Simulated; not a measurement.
# Si_S in ZnS (F-43m), charge +1

How does the lattice of ZnS (F-43m) respond to Si_S at charge +1, and which states lie at the filling edge? The model is a cell of 54 host atoms with 1 S taken out and 1 Si put in.

Method: plane-wave PAW DFT, r2SCAN; relaxation and single points of a defect supercell at fixed charge in a uniform background.

### 1. Starting point

The cell holds 54 atoms: 27 Zn, 26 S and 1 Si. Its edges and angles: a = 11.435 Å, b = 11.435 Å, c = 11.435 Å, α = 60.0°, β = 60.0°, γ = 60.0°. It derives from ZnS (space group F-43m). Nearest the centre at fractional (0.250, 0.583, 0.583): Si10 at 0.00 Å, Zn35 at 2.33 Å, Zn17 at 2.33 Å, Zn29 at 2.33 Å, Zn33 at 2.33 Å, S16 at 3.81 Å, S12 at 3.81 Å, S52 at 3.81 Å. The cell carries charge +1.

As a file:

```xyz
54
Lattice="0.0000 8.0855 8.0855 8.0855 0.0000 8.0855 8.0855 8.0855 0.0000" Properties=species:S:1:pos:R:3 pbc="T T T"
Zn    0.0000    0.0000    0.0000
S     4.0427    4.0427    4.0427
Zn    2.6952    2.6952    0.0000
S     6.7379    6.7379    4.0427
Zn    5.3903    5.3903    0.0000
S     9.4331    9.4331    4.0427
Zn    2.6952    0.0000    2.6952
S     6.7379    4.0427    6.7379
Zn    5.3903    2.6952    2.6952
Si    9.4331    6.7379    6.7379
Zn    8.0855    5.3903    2.6952
S    12.1282    9.4331    6.7379
Zn    5.3903    0.0000    5.3903
S     9.4331    4.0427    9.4331
Zn    8.0855    2.6952    5.3903
S    12.1282    6.7379    9.4331
Zn   10.7806    5.3903    5.3903
S    14.8234    9.4331    9.4331
Zn    0.0000    2.6952    2.6952
S     4.0427    6.7379    6.7379
Zn    2.6952    5.3903    2.6952
S     6.7379    9.4331    6.7379
Zn    5.3903    8.0855    2.6952
S     9.4331   12.1282    6.7379
Zn    2.6952    2.6952    5.3903
S     6.7379    6.7379    9.4331
Zn    5.3903    5.3903    5.3903
S     9.4331    9.4331    9.4331
Zn    8.0855    8.0855    5.3903
S    12.1282   12.1282    9.4331
Zn    5.3903    2.6952    8.0855
S     9.4331    6.7379   12.1282
Zn    8.0855    5.3903    8.0855
S    12.1282    9.4331   12.1282
Zn   10.7806    8.0855    8.0855
S    14.8234   12.1282   12.1282
Zn    0.0000    5.3903    5.3903
S     4.0427    9.4331    9.4331
Zn    2.6952    8.0855    5.3903
S     6.7379   12.1282    9.4331
Zn    5.3903   10.7806    5.3903
S     9.4331   14.8234    9.4331
Zn    2.6952    5.3903    8.0855
S     6.7379    9.4331   12.1282
Zn    5.3903    8.0855    8.0855
S     9.4331   12.1282   12.1282
Zn    8.0855   10.7806    8.0855
S    12.1282   14.8234   12.1282
Zn    5.3903    5.3903   10.7806
S     9.4331    9.4331   14.8234
Zn    8.0855    8.0855   10.7806
S    12.1282   12.1282   14.8234
Zn   10.7806   10.7806   10.7806
S    14.8234   14.8234   14.8234
```

Known beforehand: the electronic dielectric constant, 6.09, and the static one, 9.21, computed on the host (DFPT, PBEsol, on the r2SCAN cell), and a cell off the functional's own equilibrium shifts the ionic part.

The cell's shortest repeat is 11.4 Å.

Spin is on, and the cell's moment is fixed at 1 μB.

### 2. Relaxation, r2SCAN

Random displacements of about 0.05 Å break the site symmetry at the start, so that the relaxation can reach a distorted minimum if there is one. Forces are taken at one point at (¼, ¼, ¼). The cell holds 1 electron fewer than the neutral one, with a uniform background that keeps it neutral on the whole. The electron count is odd, so at least one spin is unpaired; this run locks the moment at 1 μB.

Input file qp1_M1.relax/input.yaml:

```yaml
crystal:
  lattice:
    - [0.0, 2.69516123, 2.69516123]
    - [2.69516123, 0.0, 2.69516123]
    - [2.69516123, 2.69516123, 0.0]
  atoms:
    - { symbol: Zn, position: [0.0, 0.0, 0.0] }
    - { symbol: S, position: [0.75, 0.75, 0.75] }
  supercell: [3, 3, 3]
  defects: [{ substitution: { at: 9, symbol: Si } }]
total_charge: 1
basis:
  ecutwfc: 500
  xc_grid: 2
hamiltonian:
  xc: r2scan
  pseudopotentials: { kind: paw, paw: { folder: soft_1 } }
kpoints:
  mp_grid: { grid: [1, 1, 1], shift: [0.25, 0.25, 0.25] }
magnetization:
  spin_polarized: true
  initial_magnetization: 1
  spin_locking: { lock_magnetization: hard }
scf:
  occupations: { method: fixed }
  max_iter: 100
output:
  forces: true
  charged_corrections: { epsilon: 6.09, static_epsilon: 9.21 }
relax:
  f_tol: 0.02
  max_steps: 80
  random_displacement: { amplitude: 0.05, seed: 9278 }
checkpoint:
  write: "../qp1_M1.relax.run"
  compress: false
  write_wavefunctions: true
  write_every: 100000
```

Run with:

```
> dft run input.yaml --threads 4 --pin off --max-ram 15073MiB --backend cpu --events-out ev --progress --plain --runs-dir out
```

Numbers of over 12 decimals in the logs are rounded to 6 here.

The program printed:

```text
[... repeated set-up lines and file paths are left out, and long positions are rounded to six places ...]
Warning: This run holds its total moment fixed (magnetization.spin_locking.lock_magnetization: hard) and mixes its density by anderson or broyden (scf.mixing.algorithm, typed or taken by auto). [...]
Engine: dft, aarch64-unknown-linux-gnu
Pseudopotentials: kind: paw
Pseudopotential: Zn, paw, valence charge 12, recommended cutoff 500 eV (meta_gga), soft_1/Zn.paw
Pseudopotential: S, paw, valence charge 6, recommended cutoff 500 eV (meta_gga), soft_1/S.paw
Pseudopotential: Si, paw, valence charge 4, recommended cutoff 500 eV (meta_gga), soft_1/Si.paw
Functional definition: r2SCAN
  parameter k0 = 0.174
  parameter k1 = 0.065
  parameter a1 = 4.9479
  exchange = r2scan_x(k0 = k0, k1 = k1, a1 = a1)
  correlation = r2scan_c
Crystal: 54 atoms, lattice volume = 1057.178 Å³
Basis set: ecut = 500 eV, 26813 PW (Γ), exchange–correlation on 180×180×180 points (8 copies of the dense FFT grid, shifted against one another)
Bands: 296, of which v1, the nominal top of the filled ones, is band 242 counted from 1 (241 counted from 0)
Symmetry: 1 space group operations
k-points: 1
Non-local potential: Zn, projectors of the file, l = 0: 2, l = 1: 2, l = 2: 3, l = 3: 1
Non-local potential: S, projectors of the file, l = 0: 2, l = 1: 2, l = 2: 1
Non-local potential: Si, projectors of the file, l = 0: 2, l = 1: 2, l = 2: 1
PAW form: soft (Blöchl's): semilocal exchange-correlation on the pseudo side does not see the compensation charge
PAW frozen core: Zn, regenerated for the run's functional (the file was generated under x = pbe(κ = 0.804, μ = 0.219515), c = pbe(β = 0.066725))
PAW frozen core: S, regenerated for the run's functional (the file was generated under x = pbe(κ = 0.804, μ = 0.219515), c = pbe(β = 0.066725))
PAW frozen core: Si, regenerated for the run's functional (the file was generated under x = pbe(κ = 0.804, μ = 0.219515), c = pbe(β = 0.066725))
PAW one-centre angular grid: Zn, 590 points (default); XC on 160 Gauss nodes
PAW one-centre angular grid: S, 302 points (default); XC on 160 Gauss nodes
PAW one-centre angular grid: Si, 302 points (default); XC on 160 Gauss nodes
Initial density: superposition of atomic densities (chi_scale 0.1, normalization cell, long waves kept (reshape's long-wave potential 0.15 eV rms))
Starting moments: Σ|m| = 1 μB on 54 of 54 sites
Initial wavefunctions: pseudopotential atomic-orbital guess
Functional: x = r2scan, c = r2scan; τ floored in thin density (d = 2e-4 eV/Å³)
SCF iter   1: F=—  HF=-114037.632313 eV  |F-HF|=—  |Δ(HF+E_count)|=         —  Δρ=3.07e-2 (↑2.93e-2 ↓3.07e-2)  dr2=2.46e1  dr2_τ=9.12e-2  dr2_m=2.72e-2  M=1.000 μB ∫|m|=1.034 μB  β_m=1.20  ethr=3.10e-3  ⟨swp⟩=5.0  Hψ=2163  notcnv=0  defer=102
preconditioner: auto → Resta (q_TF=auto, 2.394 Å⁻¹)  ε∞=5.4  [insulator: Δε(μ)=0.069 eV  Ē_g=11.993 eV  n_scr=258 (ndim 8)  ℏωp=25.1 eV  f_vac=0.000  ε∞_Penn≈5.4]
spin=Collinear: Resta preconditioning applied to the charge; magnetization (m = ρ↑ − ρ↓) channel mixes plain (no charge-response kernel on spin).
SCF iter   2: F=—  HF=-114034.562128 eV  |F-HF|=—  |Δ(HF+E_count)|=    3.07e0  Δρ=1.68e-2 (↑1.68e-2 ↓1.66e-2)  dr2=8.21e0  dr2_τ=1.45e-2  dr2_m=8.99e-3  M=1.000 μB ∫|m|=1.205 μB  β_m=1.20  ethr=3.10e-3  ⟨swp⟩=2.5  Hψ=969  notcnv=0  defer=105  κ⁻¹=1.0e0(r=1)
SCF iter   3: F=—  HF=-114034.157536 eV  |F-HF|=—  |Δ(HF+E_count)|=   4.05e-1  Δρ=6.64e-3 (↑6.54e-3 ↓6.64e-3)  dr2=1.66e0  dr2_τ=3.68e-3  dr2_m=8.65e-3  M=1.000 μB ∫|m|=1.484 μB  β_m=1.20  ethr=1.70e-3  ⟨swp⟩=2.5  Hψ=929  notcnv=0  defer=105  κ⁻¹=3.5e-2(r=2)
SCF iter   4: F=—  HF=-114034.378804 eV  |F-HF|=—  |Δ(HF+E_count)|=   2.21e-1  Δρ=3.50e-3 (↑3.42e-3 ↓3.50e-3)  dr2=7.86e-1  dr2_τ=1.29e-3  dr2_m=1.14e-2  M=1.000 μB ∫|m|=2.102 μB  β_m=1.20  ethr=3.43e-4  ⟨swp⟩=3.0  Hψ=1084  notcnv=0  defer=105  κ⁻¹=1.5e-2(r=3)
SCF iter   5: F=—  HF=-114034.392553 eV  |F-HF|=—  |Δ(HF+E_count)|=   1.37e-2  Δρ=2.92e-3 (↑2.84e-3 ↓2.92e-3)  dr2=5.37e-1  dr2_τ=7.13e-4  dr2_m=4.47e-3  M=1.000 μB ∫|m|=2.139 μB  β_m=1.20  ethr=1.63e-4  ⟨swp⟩=2.0  Hψ=927  notcnv=0  defer=105  κ⁻¹=1.7e-3(r=4)
SCF iter   6: F=—  HF=-114034.405167 eV  |F-HF|=—  |Δ(HF+E_count)|=   1.26e-2  Δρ=1.13e-3 (↑1.00e-3 ↓1.13e-3)  dr2=3.15e-2  dr2_τ=1.36e-4  dr2_m=3.57e-3  M=1.000 μB ∫|m|=2.259 μB  β_m=1.20  ethr=1.11e-4  ⟨swp⟩=4.0  Hψ=1365  notcnv=0  defer=105  κ⁻¹=1.6e-4(r=5)
SCF iter   7: F=—  HF=-114034.425137 eV  |F-HF|=—  |Δ(HF+E_count)|=   2.00e-2  Δρ=7.35e-4 (↑7.35e-4 ↓6.95e-4)  dr2=1.77e-2  dr2_τ=5.58e-5  dr2_m=1.92e-4  M=1.000 μB ∫|m|=2.175 μB  β_m=1.20  ethr=6.53e-6  ⟨swp⟩=4.0  Hψ=1518  notcnv=0  defer=105  κ⁻¹=1.3e-4(r=6)
SCF iter   8: F=—  HF=-114034.425083 eV  |F-HF|=—  |Δ(HF+E_count)|=   5.47e-5  Δρ=4.55e-4 (↑4.55e-4 ↓4.18e-4)  dr2=8.10e-3  dr2_τ=2.06e-5  dr2_m=4.01e-5  M=1.000 μB ∫|m|=2.169 μB  β_m=1.20  ethr=3.66e-6  ⟨swp⟩=2.0  Hψ=928  notcnv=0  defer=105  κ⁻¹=1.3e-4(r=7)
SCF iter   9: F=—  HF=-114034.426237 eV  |F-HF|=—  |Δ(HF+E_count)|=   1.15e-3  Δρ=1.60e-4 (↑1.60e-4 ↓1.40e-4)  dr2=8.69e-4  dr2_τ=2.68e-6  dr2_m=2.31e-5  M=1.000 μB ∫|m|=2.171 μB  β_m=1.20  ethr=1.68e-6  ⟨swp⟩=2.5  Hψ=929  notcnv=0  defer=105  κ⁻¹=2.1e-5(r=8)
SCF iter  10: F=—  HF=-114034.426533 eV  |F-HF|=—  |Δ(HF+E_count)|=   2.96e-4  Δρ=1.13e-4 (↑1.13e-4 ↓1.04e-4)  dr2=4.19e-4  dr2_τ=1.33e-6  dr2_m=9.99e-6  M=1.000 μB ∫|m|=2.166 μB  β_m=1.20  ethr=1.80e-7  ⟨swp⟩=3.0  Hψ=928  notcnv=0  defer=105  κ⁻¹=6.6e-6(r=8)
SCF iter  11: F=—  HF=-114034.427030 eV  |F-HF|=—  |Δ(HF+E_count)|=   4.97e-4  Δρ=7.92e-5 (↑4.38e-5 ↓7.92e-5)  dr2=2.30e-4  dr2_τ=6.25e-7  dr2_m=1.18e-5  M=1.000 μB ∫|m|=2.169 μB  β_m=1.20  ethr=8.68e-8  ⟨swp⟩=3.0  Hψ=1409  notcnv=0  defer=105  κ⁻¹=8.2e-6(r=8)
SCF iter  12: F=—  HF=-114034.427158 eV  |F-HF|=—  |Δ(HF+E_count)|=   1.28e-4  Δρ=4.68e-5 (↑3.87e-5 ↓4.68e-5)  dr2=9.46e-5  dr2_τ=1.08e-7  dr2_m=4.10e-6  M=1.000 μB ∫|m|=2.175 μB  β_m=1.20  ethr=4.76e-8  ⟨swp⟩=3.0  Hψ=1168  notcnv=0  defer=105  κ⁻¹=1.1e-5(r=8)
SCF iter  13: F=—  HF=-114034.427215 eV  |F-HF|=—  |Δ(HF+E_count)|=   5.75e-5  Δρ=3.26e-5 (↑3.26e-5 ↓3.17e-5)  dr2=4.31e-5  dr2_τ=5.93e-8  dr2_m=3.02e-6  M=1.000 μB ∫|m|=2.175 μB  β_m=1.20  ethr=1.96e-8  ⟨swp⟩=3.0  Hψ=1406  notcnv=0  defer=105  κ⁻¹=5.4e-6(r=8)
SCF iter  14: F=—  HF=-114034.427306 eV  |F-HF|=—  |Δ(HF+E_count)|=   9.10e-5  Δρ=2.42e-5 (↑2.02e-5 ↓2.42e-5)  dr2=2.12e-5  dr2_τ=3.91e-8  dr2_m=1.72e-6  M=1.000 μB ∫|m|=2.178 μB  β_m=1.20  ethr=8.93e-9  ⟨swp⟩=4.0  Hψ=1412  notcnv=0  defer=105  κ⁻¹=7.6e-5(r=8)
[...]
SCF iter   8: F=—  HF=-114035.405639 eV  |F-HF|=—  |Δ(HF+E_count)|=   1.75e-6  Δρ=9.62e-6 (↑9.62e-6 ↓8.74e-6)  dr2=4.61e-6  dr2_τ=5.95e-9  dr2_m=1.01e-7  M=1.000 μB ∫|m|=2.100 μB  β_m=1.20  ethr=2.54e-9  ⟨swp⟩=3.0  Hψ=1353  notcnv=0  defer=101  κ⁻¹=3.5e-5(r=7)
SCF iter   9: F=—  HF=-114035.405640 eV  |F-HF|=—  |Δ(HF+E_count)|=   1.13e-6  Δρ=4.51e-6 (↑4.51e-6 ↓4.19e-6)  dr2=1.27e-6  dr2_τ=1.99e-9  dr2_m=1.50e-8  M=1.000 μB ∫|m|=2.100 μB  β_m=1.20  ethr=9.55e-10  ⟨swp⟩=3.0  Hψ=1405  notcnv=0  defer=101  κ⁻¹=8.9e-6(r=8)
SCF iter  10: F=—  HF=-114035.405640 eV  |F-HF|=—  |Δ(HF+E_count)|=   6.08e-8  Δρ=2.89e-6 (↑2.76e-6 ↓2.89e-6)  dr2=5.96e-7  dr2_τ=5.41e-10  dr2_m=2.22e-9  M=1.000 μB ∫|m|=2.100 μB  β_m=1.20  ethr=2.64e-10  ⟨swp⟩=3.0  Hψ=924  notcnv=0  defer=101  κ⁻¹=4.1e-5(r=8)
SCF iter  11: F=—  HF=-114035.405640 eV  |F-HF|=—  |Δ(HF+E_count)|=   1.11e-8  Δρ=1.28e-6 (↑1.28e-6 ↓1.25e-6)  dr2=9.02e-8  dr2_τ=2.80e-10  dr2_m=2.77e-9  M=1.000 μB ∫|m|=2.100 μB  β_m=1.20  ethr=2.07e-11  ⟨swp⟩=3.0  Hψ=2484  notcnv=0  κ⁻¹=1.9e-5(r=8)
SCF iter  12: F=—  HF=-114035.405640 eV  |F-HF|=—  |Δ(HF+E_count)|=   3.39e-9  Δρ=7.75e-7 (↑7.15e-7 ↓7.75e-7)  dr2=2.59e-8  dr2_τ=6.45e-11  dr2_m=7.14e-10  M=1.000 μB ∫|m|=2.100 μB  β_m=1.20  ethr=1.87e-11  ⟨swp⟩=4.0  Hψ=1997  notcnv=0  κ⁻¹=1.3e-4(r=8)
SCF iter  13: F=-114035.405640 eV  HF=-114035.405640 eV  |F-HF|=4.66e-10  |Δ(HF+E_count)|=   1.49e-8  Δρ=5.39e-7 (↑4.54e-7 ↓5.39e-7)  dr2=1.09e-8  dr2_τ=2.48e-11  dr2_m=4.62e-10  M=1.000 μB ∫|m|=2.100 μB  ethr=5.37e-12  ⟨swp⟩=4.0  Hψ=1945  notcnv=0
SCF 6 converged in 13 iterations: F = -114035.405640 eV  dr2 = 1.09e-8
relax step   6: F+E_penalty+E_count = -114035.40563987 eV  Δ(F+E_penalty+E_count) = -5.956e-3 eV  max|allowed force component| = 1.794e-2 eV/Å  Δτ_max = 0.0376 Å  (13 SCF iters, accepted)
NSCF: frozen V_eff on 1 k-points
the band table was solved once a step of the walk had ended and its energy, with any forces and stress, was formed, with the checks that follow a solve (2593 applications of the Hamiltonian). They found nothing against the state; [...]
iter 1 solved again at ethr=2.25e-12 eV; its pass at ethr=3.10e-3 eV (dr2=1.09e-8 eV) is discarded
SCF iter   1: F=—  HF=-114035.405640 eV  |F-HF|=—  |Δ(HF+E_count)|=         —  Δρ=5.39e-7 (↑4.54e-7 ↓5.39e-7)  dr2=1.09e-8  dr2_τ=2.48e-11  dr2_m=4.62e-10  M=1.000 μB ∫|m|=2.100 μB  β_m=1.20  ethr=2.25e-12  ⟨swp⟩=2.0  Hψ=2113  notcnv=0
SCF iter   2: F=-114035.405640 eV  HF=-114035.405640 eV  |F-HF|=8.59e-10  |Δ(HF+E_count)|=   1.85e-9  Δρ=4.17e-7 (↑3.94e-7 ↓4.17e-7)  dr2=8.20e-9  dr2_τ=1.29e-11  dr2_m=1.94e-10  M=1.000 μB ∫|m|=2.100 μB  ethr=2.25e-12  ⟨swp⟩=3.0  Hψ=1514  notcnv=0
SCF 7 converged in 2 iterations: F = -114035.405640 eV  dr2 = 8.20e-9
NSCF: frozen V_eff on 1 k-points
the band table was solved once a step of the walk had ended and its energy, with any forces and stress, was formed, with the checks that follow a solve (1820 applications of the Hamiltonian). They found nothing against the state; [...]
SCF converged after 2 iterations
Stability not checked: this state was not tested for a lower state beside it, because the mixer in use, unlike msr1, does not test its closes by its own steps (another_mixer; see scf.mixing.algorithm and scf.lower_state_search)
Magnetization: 1.0000 μB (242.0000 up, 241.0000 down)
Absolute magnetization: 2.1428 μB (∫|ρ↑−ρ↓|, with the PAW one-centre terms)
Spin contamination: 0.7674 ħ² per cell (⟨S²⟩ above its minimum at these occupations)
Per-site moments (μB) at R_I (Å): [(-5.4666731517067096e-5, 0.957524), (0.000227611, 0.956191), (-8.795620464915927e-5, 0.953346), [... 51 left out ...]
Free energy (F): -114035.405640 eV
Harris-Foulkes:  -114035.405640 eV  (|F-HF|=8.59e-10)
Internal energy: -114035.405640 eV  (E = F + TS)
E sigma→0 (E₀):  -114035.405640 eV
Fermi energy:    5.944178 (↑ 5.944178, ↓ 5.880253) eV
--- Per-component energies (eV) ---
  E_band       = -36.287854
  E_kinetic    = 6731.344964
  E_local      = -61405.639326  (includes V_loc(G=0)·N_el)
  E_nonlocal   = 23217.822052
  E_hartree    = 23508.193778
  E_xc         = -4116.949757
  E_vxc        = -3742.621527  (∫ρ·V_xc dr)
  E_paw        = -68295.458409  (= ΣΔE_a)
  E_vpaw       = -12034.725780  (= ΣTr[D̂ρ^β])
  E_aug_tail   = 0.001902  (compensation charges beyond the density's cutoff)
  E_vtau       = 181.141047  (kinetic-family band-sum trace: ∫τ·v_τ [+ j·A + Jᵃ·Aᵃ] dr)
  E_ewald      = -33666.859821
  E_core_change = -7.861023  (= ΣΔE_core)
  E_smearing   = -0.000000  (= −TS)
  E_closure    = 0.000000  (closes the sum)
  E_deformation_potential = 11.934332  (in the stress; not in F)
  Σ components = -114035.405640   (vs F -114035.405640, Δ=0.00e0)
--- Forces (eV/Å), atoms counted from 1 ---
  atom   1  Zn    -0.00113814    -0.00175728     0.00440125
  atom   2  S     -0.01061794    -0.00408637     0.00263581
  [... 7 atoms left out ...]
  atom  10  Si    -0.00291835    -0.00674957     0.00407723
  [... 1 atom left out ...]
  atom  12  S     -0.00052100     0.00101298     0.00847437
  [... 3 atoms left out ...]
  atom  16  S      0.00641912     0.01142041     0.00410346
  atom  17  Zn     0.00787235     0.00250782     0.00095138
  [... 10 atoms left out ...]
  atom  28  S      0.01165158     0.00759685     0.00158335
  atom  29  Zn    -0.00131878     0.01663138    -0.00199260
  [... 3 atoms left out ...]
  atom  33  Zn     0.00462916     0.00693207    -0.00427145
  [... 1 atom left out ...]
  atom  35  Zn    -0.00464654     0.00081879    -0.00697507
  [... 12 atoms left out ...]
  atom  48  S     -0.00948693    -0.00609699     0.00028442
  [... 3 atoms left out ...]
  atom  52  S     -0.00055070     0.00266660    -0.00172412
  [... 2 atoms left out ...]
  max |Σ_I F_I| component: 1.55e-3 eV/Å
--- Charged-cell corrections in eV (Makov–Payne, q = +1.000 e, ε = 9.210) ---
  F (periodic)     = -114035.405640  (uncorrected; the corrections below are reported, never added to it)
  E_corr1          = +0.221642  (monopole, q²α_M/2εL)
  F Makov-Payne    = -114035.183998  (F + E_corr1; no measured alignment; for a localised charge, not one spread in a band: unchecked)
  no potential alignment in this run, which stands beside a crystal: run the host's input off dft write-host-input, and read the two finished runs by dft place-levels (neither reads a slab, a wire or a sheet, whose cell leaves a vacuum)
--- Band table (eV) ---
  k-point 0 ↑: bands = ["-8.0651", "-7.6891", "-7.5314", "-7.5281", [... 288 left out ...] "12.7203", "12.8297", "12.9102", "12.9219"]
  k-point 0 ↓: bands = ["-8.0500", "-7.6751", "-7.5197", "-7.4956", [... 288 left out ...] "12.7543", "12.8568", "12.9320", "12.9369"]
--- Relaxed structure (6 steps of the walk, 5 accepted, 0 SCFs on fresh bases) ---
  F+E_penalty+E_count = -114035.40563987 eV   max|allowed force component| = 1.794e-2 eV/Å
  atoms:
    - { symbol: Zn, position: [-0.000347, -0.000696, 0.000805] }
    - { symbol: S, position: [0.249894, 0.248755, 0.249271] }
    [... 7 atoms left out ...]
    - { symbol: Si, position: [0.250250, 0.589509, 0.583940] }
    [... 1 atom left out ...]
    - { symbol: S, position: [0.250400, 0.583976, 0.919320] }
    [... 3 atoms left out ...]
    - { symbol: S, position: [0.250203, 0.919494, 0.583646] }
    - { symbol: Zn, position: [-0.016532, 0.665816, 0.674165] }
    [... 10 atoms left out ...]
    - { symbol: S, position: [0.585727, 0.583927, 0.583877] }
    - { symbol: Zn, position: [0.337343, 0.310978, 0.670810] }
    [... 3 atoms left out ...]
    - { symbol: Zn, position: [0.340714, 0.666033, 0.316794] }
    [... 1 atom left out ...]
    - { symbol: Zn, position: [0.336959, 0.670837, 0.670508] }
    [... 12 atoms left out ...]
    - { symbol: S, position: [0.916236, 0.581924, 0.920658] }
    [... 3 atoms left out ...]
    - { symbol: S, position: [0.918648, 0.914621, 0.584298] }
    [... 2 atoms left out ...]
```

The job ended after 9.5 min (4 threads of Arm Neoverse V1, shared host; peak memory 4.9 GiB; 38 min of CPU time).

Relaxation path:

| step | energy less that of the first step (eV) | largest force component (eV/Å) |
| --- | --- | --- |
| 1 | 0.0000 | 1.0132 |
| 2 | -0.6869 | 0.5836 |
| 3 | -0.9319 | 0.2894 |
| 4 | -0.9723 | 0.0906 |
| 5 | -0.9716 | 0.1017 |
| 6 | -0.9782 | 0.0179 |

Relaxation step 5 was tried and not accepted.

The atoms that moved most (Å, from the sites as typed, ahead of the random displacement, the mean shift of all atoms taken out):

| atom | dx | dy | dz | length |
| --- | --- | --- | --- | --- |
| Zn29 | -0.145 | 0.061 | -0.145 | 0.214 |
| Zn33 | -0.137 | -0.079 | 0.058 | 0.168 |
| Zn17 | 0.056 | -0.078 | -0.137 | 0.167 |
| Zn35 | 0.067 | 0.056 | 0.066 | 0.109 |
| Si10 | 0.057 | 0.002 | 0.055 | 0.079 |
| S4 | -0.029 | -0.042 | -0.029 | 0.059 |
| Zn11 | -0.002 | -0.020 | -0.042 | 0.047 |
| Zn27 | -0.041 | -0.019 | -0.001 | 0.045 |

The largest force component ends at 0.0179 eV/Å, within the tolerance of 0.02 eV/Å. The energy fell by 0.98 eV, counted from the randomly displaced start.

Neighbours of Si10 at the end:

| atom | distance (Å) |
| --- | --- |
| Zn35 | 2.377 |
| Zn17 | 2.495 |
| Zn33 | 2.498 |
| Zn29 | 2.603 |
| S52 | 3.755 |
| S14 | 3.756 |
| S16 | 3.771 |
| S28 | 3.804 |
| S12 | 3.805 |
| S6 | 3.830 |
| S22 | 3.832 |
| S48 | 3.836 |
| S26 | 3.836 |

(Continued in part 2 of 2.)

[Logs are printed without paths, hosts, clocks, repeated set-up lines and the standing remarks that a program may print on its own settings, such as how far it seeks lower states.]

[Hosts, paths, dates, database ids (printed as entryN), source tags and the programs' standing remarks are cut or masked in the printed files.]

[A defect's name tells the site on which it was built; relaxed atoms can leave that site.]

[For some hosts the program warned that the k-mesh of the response run may be too coarse for force constants and the static dielectric constant; such warnings are not shown here.]
